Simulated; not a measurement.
# Collinear magnetic orders of NiTe (Imgreite)

A self-consistent run ends on one state, which hangs on the start. Several orders of NiTe (Imgreite) are therefore started and their energies compared.

Main program and level: unnamed code; LDA; plane-wave spin-polarised DFT, collinear, default PAW files, self-consistent single point.

The database entry behind the starting cell differs from later determinations by our own check (cell of a Ni-poor phase), so it need not match the best structure at ambient conditions.

## (1) Set-up

Symmetry: P6_3/mmc, No. 194, hexagonal system. Conventional cell: a = 3.957 Å, b = 3.957 Å, c = 5.354 Å, α = 90.00°, β = 90.00°, γ = 120.00°. Ni has 6 Te at 2.65 Å and 2 Ni at 2.68 Å nearest. Te has 6 Ni at 2.65 Å nearest. Farther neighbours and most contacts between anions are not listed.

As a file:

```cif
data_structure
_symmetry_space_group_name_H-M 'P 1'
_symmetry_Int_Tables_number 1
_cell_length_a 3.9570
_cell_length_b 3.9570
_cell_length_c 5.3540
_cell_angle_alpha 90.000
_cell_angle_beta 90.000
_cell_angle_gamma 120.000
_cell_volume 72.60
loop_
_atom_site_label
_atom_site_type_symbol
_atom_site_fract_x
_atom_site_fract_y
_atom_site_fract_z
_atom_site_occupancy
Ni1 Ni 0.00000 0.00000 0.00000 1
Ni2 Ni 0.00000 0.00000 0.50000 1
Te3 Te 0.33333 0.66667 0.25000 1
Te4 Te 0.66667 0.33333 0.75000 1
```

## (2) Run 1 (ferro ++)

The density is converged from the given moments; the state reached depends on that start.

All moments start parallel, the simplest order.

input.yaml reads:

```yaml
crystal:
  lattice:
    - [3.957, 0.0, 0.0]
    - [-1.9785, 3.4268625228, 0.0]
    - [0.0, 0.0, 5.354]
  atoms:
    - { symbol: Ni, position: [0.0, 0.0, 0.0], spin: 2.0 }
    - { symbol: Ni, position: [0.0, 0.0, 0.5], spin: 2.0 }
    - { symbol: Te, position: [0.3333333333, 0.6666666667, 0.25] }
    - { symbol: Te, position: [0.6666666667, 0.3333333333, 0.75] }
magnetization:
  spin_polarized: true
kpoints:
  mp_grid: { grid: [10, 10, 6] }
hamiltonian:
  xc: lda
scf:
  occupations: { method: fermi_dirac, width: 0.02 }
  lower_state_search: "off"
checkpoint:
  write: ground.run
  compress: false
  write_wavefunctions: false
  write_every: 100000
```

Command:

```bash
> dft run input.yaml --threads 2 --pin off --max-ram 5120MiB --backend cpu --events-out ev --progress --plain --runs-dir out
```

Numbers of over 12 decimals in the logs are rounded to 6 here.

Log:

```text
Engine: dft, aarch64-unknown-linux-gnu
Pseudopotentials: kind: paw
Pseudopotential: Ni, paw, valence charge 18, recommended cutoff 420 eV (normal), Ni.paw
Pseudopotential: Te, paw, valence charge 16, recommended cutoff 420 eV (normal), Te.paw
Functional definition: SPW92
  exchange = slater_x
  correlation = pw_c
Crystal: 4 atoms, lattice volume = 72.601 Å³
Basis set: ecut = 420 eV, 1421 PW (Γ)
Bands: 44, of which v1, the nominal top of the filled ones, is band 34 counted from 1 (33 counted from 0)
Symmetry: 24 space group operations
Space group: P63/mmc (ITA 194), of the structure as read, at distance tolerance 4.2e-5 Å
Magnetic group: BNS 194.263 (UNI 1493), of the structure as read, at distance tolerance 4.2e-5 Å
k-points: 56 of 600
Non-local potential: Ni, projectors of the file, l = 0: 3, l = 1: 2, l = 2: 3, l = 3: 1
Non-local potential: Te, projectors of the file, l = 0: 2, l = 1: 2, l = 2: 2, l = 3: 2
PAW form: soft (Blöchl's): semilocal exchange-correlation on the pseudo side does not see the compensation charge
PAW frozen core: Ni, regenerated for the run's functional, and the local potential with it (the file was generated under x = pbe(κ = 0.804, μ = 0.219515), c = pbe(β = 0.066725))
PAW frozen core: Te, regenerated for the run's functional, and the local potential with it (the file was generated under x = pbe(κ = 0.804, μ = 0.219515), c = pbe(β = 0.066725))
PAW one-centre angular grid: Ni, 590 points (default); XC on 64 Gauss nodes
PAW one-centre angular grid: Te, 590 points (default); XC on 64 Gauss nodes
Initial density: superposition of atomic densities (chi_scale 0.1, normalization cell)
Starting moments: Σ|m| = 4 μB on 2 of 4 sites
Initial wavefunctions: pseudopotential atomic-orbital guess
Functional: x = slater, c = lda
SCF iter   1: F=—  HF=-25203.942759 eV  |F-HF|=—  |Δ(HF+E_count)|=         —  Δρ=2.16e-1 (↑4.89e-2 ↓2.16e-1)  dr2=2.14e1  dr2_m=1.12e1  M=0.507 μB ∫|m|=0.663 μB  β_m=0.30  ethr=3.10e-3  ⟨swp⟩=7.3  Hψ=19649  notcnv=0  defer=2
preconditioner: auto → Kerker (q_TF=auto, 2.699 Å⁻¹)  [metal: Δε(μ)=0.020 eV  Ē_g=10.601 eV  σ=0.020 eV  W_gap=0.23  n_scr=22 (ndim 8)  ℏωp=24.7 eV  f_vac=0.000  D(μ)=1.99/eV (n_scr^D=20)]
spin=Collinear: Kerker preconditioning applied to the charge; magnetization (m = ρ↑ − ρ↓) channel mixes plain (no charge-response kernel on spin).
SCF iter   2: F=—  HF=-25201.700465 eV  |F-HF|=—  |Δ(HF+E_count)|=    2.24e0  Δρ=1.21e-1 (↑1.21e-1 ↓8.80e-2)  dr2=1.18e0  dr2_m=6.97e0  M=1.176 μB ∫|m|=1.353 μB  β_m=0.30  ethr=3.10e-3  ⟨swp⟩=3.1  Hψ=10884  notcnv=0  defer=420
Mixer restart at iter 2: flushing history
spin-set hold released at iteration 2 (the charge has settled, or the pull on large starting moments outlasts its swing): the magnetisation degrees of freedom join the quasi-Newton model from the next iteration; the mixer history was flushed
SCF iter   3: F=—  HF=-25201.760900 eV  |F-HF|=—  |Δ(HF+E_count)|=   6.04e-2  Δρ=1.05e-1 (↑7.44e-2 ↓1.05e-1)  dr2=2.05e0  dr2_m=5.23e0  M=0.784 μB ∫|m|=0.951 μB  β_m=0.65  ethr=1.74e-3  ⟨swp⟩=2.1  Hψ=8140  notcnv=0  defer=384
SCF iter   4: F=—  HF=-25201.983398 eV  |F-HF|=—  |Δ(HF+E_count)|=   2.22e-1  Δρ=6.64e-2 (↑6.64e-2 ↓2.39e-2)  dr2=7.92e-1  dr2_m=1.26e0  M=0.521 μB ∫|m|=0.690 μB  β_m=0.82  ethr=1.74e-3  ⟨swp⟩=2.7  Hψ=6960  notcnv=0  defer=382
SCF iter   5: F=—  HF=-25202.091149 eV  |F-HF|=—  |Δ(HF+E_count)|=   1.08e-1  Δρ=2.18e-2 (↑2.18e-2 ↓2.07e-2)  dr2=9.22e-1  dr2_m=2.13e-3  M=0.010 μB ∫|m|=0.043 μB  β_m=0.91  ethr=1.16e-3  ⟨swp⟩=2.3  Hψ=7659  notcnv=0  defer=364
SCF iter   6: F=—  HF=-25201.989944 eV  |F-HF|=—  |Δ(HF+E_count)|=   1.01e-1  Δρ=4.94e-3 (↑4.94e-3 ↓2.38e-3)  dr2=3.88e-3  dr2_m=8.55e-3  M=-0.082 μB ∫|m|=0.086 μB  β_m=0.81  ethr=1.16e-3  ⟨swp⟩=2.0  Hψ=6195  notcnv=0  defer=364
SCF iter   7: F=—  HF=-25201.993555 eV  |F-HF|=—  |Δ(HF+E_count)|=   3.61e-3  Δρ=3.03e-3 (↑3.03e-3 ↓6.36e-4)  dr2=6.89e-3  dr2_m=1.22e-3  M=-0.036 μB ∫|m|=0.037 μB  β_m=0.90  ethr=5.70e-6  ⟨swp⟩=2.6  Hψ=9366  notcnv=0  defer=376
SCF iter   8: F=—  HF=-25201.993364 eV  |F-HF|=—  |Δ(HF+E_count)|=   1.91e-4  Δρ=4.27e-4 (↑3.86e-4 ↓4.27e-4)  dr2=6.84e-4  dr2_m=2.11e-6  M=-0.001 μB ∫|m|=0.001 μB  β_m=0.95  ethr=5.70e-6  ⟨swp⟩=2.0  Hψ=5531  notcnv=0  defer=376
SCF iter   9: F=—  HF=-25201.993260 eV  |F-HF|=—  |Δ(HF+E_count)|=   1.04e-4  Δρ=1.80e-4 (↑9.21e-5 ↓1.80e-4)  dr2=6.10e-5  dr2_m=3.66e-6  M=0.002 μB ∫|m|=0.002 μB  β_m=0.98  ethr=1.01e-6  ⟨swp⟩=2.1  Hψ=6499  notcnv=0  defer=376
SCF iter  10: F=—  HF=-25201.993257 eV  |F-HF|=—  |Δ(HF+E_count)|=   2.69e-6  Δρ=6.38e-5 (↑6.38e-5 ↓3.00e-5)  dr2=2.62e-6  dr2_m=1.19e-6  M=0.002 μB ∫|m|=0.002 μB  β_m=0.99  ethr=8.96e-8  ⟨swp⟩=2.3  Hψ=6108  notcnv=0  defer=376
SCF iter  11: F=—  HF=-25201.993258 eV  |F-HF|=—  |Δ(HF+E_count)|=   1.05e-7  Δρ=4.83e-5 (↑4.83e-5 ↓8.18e-6)  dr2=1.50e-6  dr2_m=3.89e-7  M=0.001 μB ∫|m|=0.001 μB  β_m=0.99  ethr=3.85e-9  ⟨swp⟩=2.3  Hψ=7960  notcnv=0  defer=376
iter 12 did not close the SCF: its close was put off for a magnetic moment that had not settled (scf_convergence_deferred on its scf_iter line)
SCF iter  12: F=-25201.993257 eV  HF=-25201.993257 eV  |F-HF|=3.14e-9  |Δ(HF+E_count)|=   5.37e-8  Δρ=2.33e-6 (↑2.33e-6 ↓1.10e-6)  dr2=4.69e-9  dr2_m=1.44e-9  M=0.000 μB ∫|m|=0.000 μB  β_m=1.00  ethr=1.47e-10  ⟨swp⟩=2.0  Hψ=12588  notcnv=0
SCF iter  13: F=-25201.993257 eV  HF=-25201.993257 eV  |F-HF|=2.00e-10  |Δ(HF+E_count)|=  4.51e-10  Δρ=4.99e-7 (↑2.40e-7 ↓4.99e-7)  dr2=2.38e-10  dr2_m=3.01e-11  M=-0.000 μB ∫|m|=0.000 μB  ethr=6.90e-12  ⟨swp⟩=1.6  Hψ=11761  notcnv=0
WARN: the starting moments were not kept: the SCF closed with an absolute magnetisation of 8.8e-6 μB, where they sum to 4 μB in size (2 sites). That is at most 0.1 of that sum. Measured as dr2_m measures the in/out step, that magnetisation stands 5.5e-11 eV from none, at or under the dr2_threshold of 1.0e-7 eV: it is no larger than a step whose dr2_m would equal this threshold. The system may hold no moment; this SCF [...]
SCF 1 converged in 13 iterations: F = -25201.993257 eV  dr2 = 2.38e-10
  greatest PAW one-centre occupation: 1.002 electrons in one spin orbital (limit 2), on the Ni atom at site 1 (counted from 0), in its partial waves of l = 1
SCF converged after 13 iterations
Magnetization: -0.0000 μB (34.0000 up, 34.0000 down)
Absolute magnetization: 0.0000 μB (∫|ρ↑−ρ↓|, with the PAW one-centre terms)
Spin contamination: 0.0000 ħ² per cell (⟨S²⟩ above its minimum at these occupations)
Per-site moments (μB) at R_I (Å): [(-3.2432246674572575e-6, 1.092219), (-3.243224667369539e-6, 1.092219), (-6.590879090012841e-7, 1.092219), (-6.590879089746348e-7, 1.092219)]
Free energy (F): -25201.993257 eV
Harris-Foulkes:  -25201.993257 eV  (|F-HF|=2.00e-10)
Internal energy: -25201.988744 eV  (E = F + TS)
E sigma→0 (E₀):  -25201.991001 eV
Entropy (-TS):   -0.004513 eV (-1.128 meV/atom)
Fermi energy:    14.607396 eV
--- Per-component energies (eV) ---
  E_band       = -1048.300697
  E_kinetic    = 938.087410
  E_local      = -10309.783990  (includes V_loc(G=0)·N_el)
  E_nonlocal   = 681.951247
  E_hartree    = 4956.190383
  E_xc         = -417.934676
  E_vxc        = -430.183794  (∫ρ·V_xc dr)
  E_paw        = -12159.806734  (= ΣΔE_a)
  E_vpaw       = -1840.754255  (= ΣTr[D̂ρ^β])
  E_aug_tail   = 0.000588  (compensation charges beyond the density's cutoff)
  E_ewald      = -8892.918535
  E_core_change = 2.225563  (= ΣΔE_core)
  E_smearing   = -0.004513  (= −TS)
  E_closure    = -0.000000  (closes the sum)
  Σ components = -25201.993257   (vs F -25201.993257, Δ=0.00e0)
```

The job ended after 14 s (2 threads of Arm Neoverse V1, shared host; peak memory 0.51 GiB; 26 s of CPU time).

In the SCF lines HF is the Harris–Foulkes energy and dr2 the Hartree energy of the density residual, in eV; the loop may stop once dr2 is under the threshold and the program's other checks hold. Hψ counts applications of the Hamiltonian.

The site moment vanishes on all atoms.

The run ends non-magnetic by the rule used here (no moment over 0.15 μB; the largest is 0.000).

## (3) Order 2, typed as antiferro +−

Opposed moments come next; the k mesh has the same density, so that energies compare.

input.yaml, as its differences from that of step 2:

```diff
@@ -7,3 +7,3 @@
     - { symbol: Ni, position: [0.0, 0.0, 0.0], spin: 2.0 }
-    - { symbol: Ni, position: [0.0, 0.0, 0.5], spin: 2.0 }
+    - { symbol: Ni, position: [0.0, 0.0, 0.5], spin: -2.0 }
     - { symbol: Te, position: [0.3333333333, 0.6666666667, 0.25] }
```

Log:

```text
[...]
Crystal: 4 atoms, lattice volume = 72.601 Å³
Basis set: ecut = 420 eV, 1421 PW (Γ)
Bands: 44, of which v1, the nominal top of the filled ones, is band 34 counted from 1 (33 counted from 0)
Symmetry: 12 space group operations
[...]
k-points: 72 of 600
[...]
Starting moments: Σ|m| = 4 μB on 2 of 4 sites
Starting magnetic order: altermagnet, g-wave, bulk spin-momentum locking; spin-degenerate planes through Γ normal to [0 0 1], [1 -1 0], [1 2 0], [2 1 0] of the run's lattice
[...]
SCF iter   1: F=—  HF=-25203.959520 eV  |F-HF|=—  |Δ(HF+E_count)|=         —  Δρ=1.55e-1 (↑1.55e-1 ↓1.55e-1)  dr2=2.13e1  dr2_m=1.09e1  M=0.000 μB ∫|m|=0.734 μB  β_m=0.30  ethr=3.10e-3  ⟨swp⟩=6.2  Hψ=24267  notcnv=0  defer=17
[...]
SCF iter  17: F=-25201.993257 eV  HF=-25201.993257 eV  |F-HF|=1.96e-10  |Δ(HF+E_count)|=  2.62e-10  Δρ=4.10e-7 (↑4.10e-7 ↓3.34e-7)  dr2=1.64e-10  dr2_m=4.29e-11  M=-0.000 μB ∫|m|=0.000 μB  ethr=2.58e-12  ⟨swp⟩=1.1  Hψ=14139  notcnv=0
[...]
SCF 1 converged in 17 iterations: F = -25201.993257 eV  dr2 = 1.64e-10
[...]
SCF converged after 17 iterations
Magnetization: -0.0000 μB (34.0000 up, 34.0000 down)
Absolute magnetization: 0.0000 μB (∫|ρ↑−ρ↓|, with the PAW one-centre terms)
[...]
Per-site moments (μB) at R_I (Å): [(-2.357349328741563e-6, 1.092219), (-3.959809378266059e-6, 1.092219), (-4.2806856255502503e-7, 1.092219), (-4.2806856231960996e-7, 1.092219)]
Free energy (F): -25201.993257 eV
[...]
Internal energy: -25201.988744 eV  (E = F + TS)
E sigma→0 (E₀):  -25201.991001 eV
Entropy (-TS):   -0.004513 eV (-1.128 meV/atom)
Fermi energy:    14.607392 eV
[...]
```

It took 21 s on 2 threads; peak memory 0.57 GiB.

The site moment vanishes on all atoms.

The run ends non-magnetic by the rule used here (no moment over 0.15 μB; the largest is 0.000).

## (4) Outcome

```json
{
 "lowest state found": "non-magnetic",
 "starts that kept a moment": "0 of 2"
}
```

What this shows: None of the 2 starts keeps a moment, so these runs find no magnetism at this level; orders in larger cells may still exist. The runs' energies spread over under 0.001 meV an atom.

Caveats: Only free energies at a smearing of 0.02 eV are compared; with states at the Fermi level the differences shift at zero width. Only 1 distinct collinear end states were compared; further patterns, canted and longer-period orders are not in the ranking. The cell is a database entry; whether it is the phase that this substance takes at low temperature was not checked, so the results belong to this structure alone. The program's own search for lower states was off in the run that this rests on. This state has no gap, for one spin at least. Whether the real crystal is a metal was not checked: correlation or a distortion that this level or cell lacks can open a gap in such compounds.

[Logs and program files are shortened in this print: banners, set-up blocks, solver, clock and traceback lines can be left out without a mark of their own.]

[Logs are printed without paths, hosts, clocks, repeated set-up lines and the standing remarks that a program may print on its own settings, such as how far it seeks lower states.]

[Hosts, paths, dates, database ids (printed as entryN), source tags and the programs' standing remarks are cut or masked in the printed files.]

[Where a cell is said to come from a database of computed structures, the database is the Materials Project.]
